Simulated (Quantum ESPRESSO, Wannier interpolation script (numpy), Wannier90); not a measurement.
# Strain and the Hall conductivities of TaN, part 2 of 2

How sensitive is the Hall response of TaN to the lattice?

Quantum ESPRESSO and Wannier90; PBE, plane waves, spinors with spin–orbit coupling; Wannier interpolation.

So far. Step 2 (Self-consistent run, Quantum ESPRESSO): The run, held to time reversal, converged; its Fermi energy lies at 22.26 eV on this program's zero. Step 7 (The state with spin–orbit coupling, Quantum ESPRESSO): The run, held to time reversal, converged; its Fermi energy lies at 23.76 eV on this program's zero.

### 8. Wannier90

Level of this step: PBE plane-wave DFT on spinors with spin-orbit coupling, PseudoDojo norm-conserving fully relativistic potentials; Wannier functions (Wannier90).

Wannier90 is run for this member, with up to 200 localisation steps.

w.win reads:

```
num_wann = 20
num_bands = 32
exclude_bands = 1-8
dis_win_max = 47.95
dis_froz_max = 26.76
dis_num_iter = 200
dis_conv_tol = 1e-7
dis_mix_ratio = 0.8
num_iter = 200
conv_tol = 1e-6
conv_window = 4
num_print_cycles = 50
guiding_centres = true
spinors = true
spn_formatted = true
write_u_matrices = true
begin projections
f=0.500000,0.500000,0.500000:s;d
f=0.000000,0.000000,0.000000:s;p
end projections
begin unit_cell_cart
ang
 0.00000000 2.13451813 2.13451813
 2.13451813 0.00000000 2.13451813
 2.13451813 2.13451813 0.00000000
end unit_cell_cart
begin atoms_frac
Ta 0.50000000 0.50000000 0.50000000
N 0.00000000 0.00000000 0.00000000
end atoms_frac
mp_grid = 6 6 6
begin kpoints
 0.0000000000 0.0000000000 0.0000000000
 0.0000000000 0.0000000000 0.1666666667
 0.0000000000 0.0000000000 0.3333333333
 ... (the rest of the uniform mesh)
end kpoints
```

Started as:

```bash
OMP_NUM_THREADS=1 mpirun -n 8 wannier90.x w > wannier90.out
```

Log:

```text
[excerpt: banners, tables of k-points and intermediate centres left out]
                                    SYSTEM
                                    ------
                              Lattice Vectors (Ang)
                    a_1     0.000000   2.134518   2.134518
                    a_2     2.134518   0.000000   2.134518
                    a_3     2.134518   2.134518   0.000000
                   Unit Cell Volume:      19.45044  (Ang^3)
                        Reciprocal-Space Vectors (Ang^-1)
                    b_1    -1.471804   1.471804   1.471804
[...]
 All done: wannier90 exiting
```

Read from the output:

```
gauge-invariant spread : 21.17 Å²
diagonal spread        : 7.60e-4 Å²
off-diagonal spread    : 2.989 Å²
total spread           : 24.16 Å²
```

Interpolated by postw90 (geninterp) along a path through the zone, the model misses the run's bands near the Fermi energy by 54 meV r.m.s. (302 meV at most).

### 9. Interpolation on dense meshes

The same sums are made on Wannier90's model.

berry.in reads:

```
seed = w
model = wannier90
reduce_mesh = true
fermi_energy = 23.76346
temperature = 300
threads = 8
electrons = 10
meshes = 42 42 42  84 84 84  126 126 126
outer_window = 3.94 47.95
frozen_window = 3.94 26.76
broadening = 0.1
```

Started as:

```bash
python berry.py berry.in
```

Log:

```text
Wannier interpolation of Berry-phase quantities

 bands 32, functions 20, k-points 216 (6 6 6), neighbours 8
 states in the outer window: 22 to 30; frozen: 10 to 20
 subspace: Omega_I = 21.1745 A^2 [...]; least singular value of the projections 2.02e-01; [...]; share on the trial orbitals 0.9802
 total spread 24.1648 A^2
   n      centre (A)                     spread (A^2)
   1    2.1345    2.1345    2.1345     2.2248
   2    2.1345    2.1345    2.1345     2.2248
   3    2.1345    2.1345    2.1345     1.0154
   4    2.1345    2.1345    2.1345     1.0154
   5    2.1345    2.1345    2.1345     1.5835
   6    2.1345    2.1345    2.1345     1.5835
[...]
sums are averaged over 96 operations of the point group (48 with time reversal)
 Fermi level of the model for 10 electrons at 300 K: 23.7004 eV (-63 meV from the typed one)
 model ready after 3 s

 anomalous Hall conductivity at the Fermi level (S/cm)
   mesh            T = 0: yz          zx          xy    |  T: yz          zx          xy       seconds   points summed
   42   42   42          0.0         0.0         0.0  |         0.0         0.0         0.0       8.0     74088
   84   84   84          0.0         0.0         0.0  |         0.0         0.0         0.0       2.6     22464
  126  126  126          0.0         0.0         0.0  |         0.0         0.0         0.0       6.8     61776
 mesh 42 42 42: spin Hall z:xy x:yz y:zx    -238.6    -238.6    -238.6; orbital     645.9     645.9     645.9; Nernst   0.000   0.000   0.000
 mesh 84 84 84: spin Hall z:xy x:yz y:zx    -244.2    -244.2    -244.2; orbital     654.6     654.6     654.6; Nernst   0.000   0.000   0.000
 mesh 126 126 126: spin Hall z:xy x:yz y:zx    -241.0    -241.0    -241.0; orbital     651.8     651.8     651.8; Nernst   0.000   0.000   0.000
 largest part removed by the averaging on the shifted mesh 42 42 42 (noise of model and mesh): ahc 0, shc 11, ohc 25

 at the Fermi level, T = 300 K: states below 10.000, density of states 0.672 /eV a cell
[...]
plasma energies xx yy zz (eV):   11.615   11.615   11.615
[...]
spin Hall conductivity ((hbar/e) S/cm); rows current, columns field
   x         0.0        0.0        0.0
             0.0        0.0     -241.0
             0.0      241.0        0.0
   y         0.0        0.0      241.0
             0.0        0.0        0.0
          -241.0        0.0        0.0
   z         0.0     -241.0        0.0
           241.0        0.0        0.0
             0.0        0.0        0.0
 orbital (atom-centred) Hall conductivity ((hbar/e) S/cm); rows current, columns field
   x         0.0        0.0        0.0
             0.0        0.0      651.8
             0.0     -651.8        0.0
   y         0.0        0.0     -651.8
             0.0        0.0        0.0
           651.8        0.0        0.0
   z         0.0      651.8        0.0
          -651.8        0.0        0.0
             0.0        0.0        0.0
[...]
done after 20 s
```

Elapsed: 21 s, on 8 threads; peak memory 0.36 GiB.

The model misses the run's bands near the Fermi energy by more than 50 meV r.m.s. or 400 meV, so its sums are not taken as properties.

Numbers from this step:

```
least singular value of the projections            : 0.2016
miss along the path near the Fermi energy, r.m.s.  : 0.0544 eV
miss along the path near the Fermi energy, largest : 0.3016 eV
```

### 10. Results

| Item | Value |
| --- | --- |
| comparison | none obtained |

In words: Fewer than two runs gave values that stand (unstrained: the model missed its limits, volume strain -0.060: the model missed its limits, volume strain -0.030: the model missed its limits, volume strain +0.030: the model missed its limits and volume strain +0.060: the model missed its limits), so the series gives no comparison.

[Logs and program files are shortened in this print: banners, set-up blocks, solver, clock and traceback lines can be left out without a mark of their own.]

[Logs are printed without paths, hosts, clocks, repeated set-up lines and the standing remarks that a program may print on its own settings, such as how far it seeks lower states.]

[Hosts, paths, dates, database ids (printed as entryN), source tags and the programs' standing remarks are cut or masked in the printed files.]

[Where a cell is said to come from a database of computed structures, the database is the Materials Project.]

[Lattice constants of own cells that a recipe calls measured were typed without a cited source.]

[This study's Quantum ESPRESSO runs used version 7.5.]
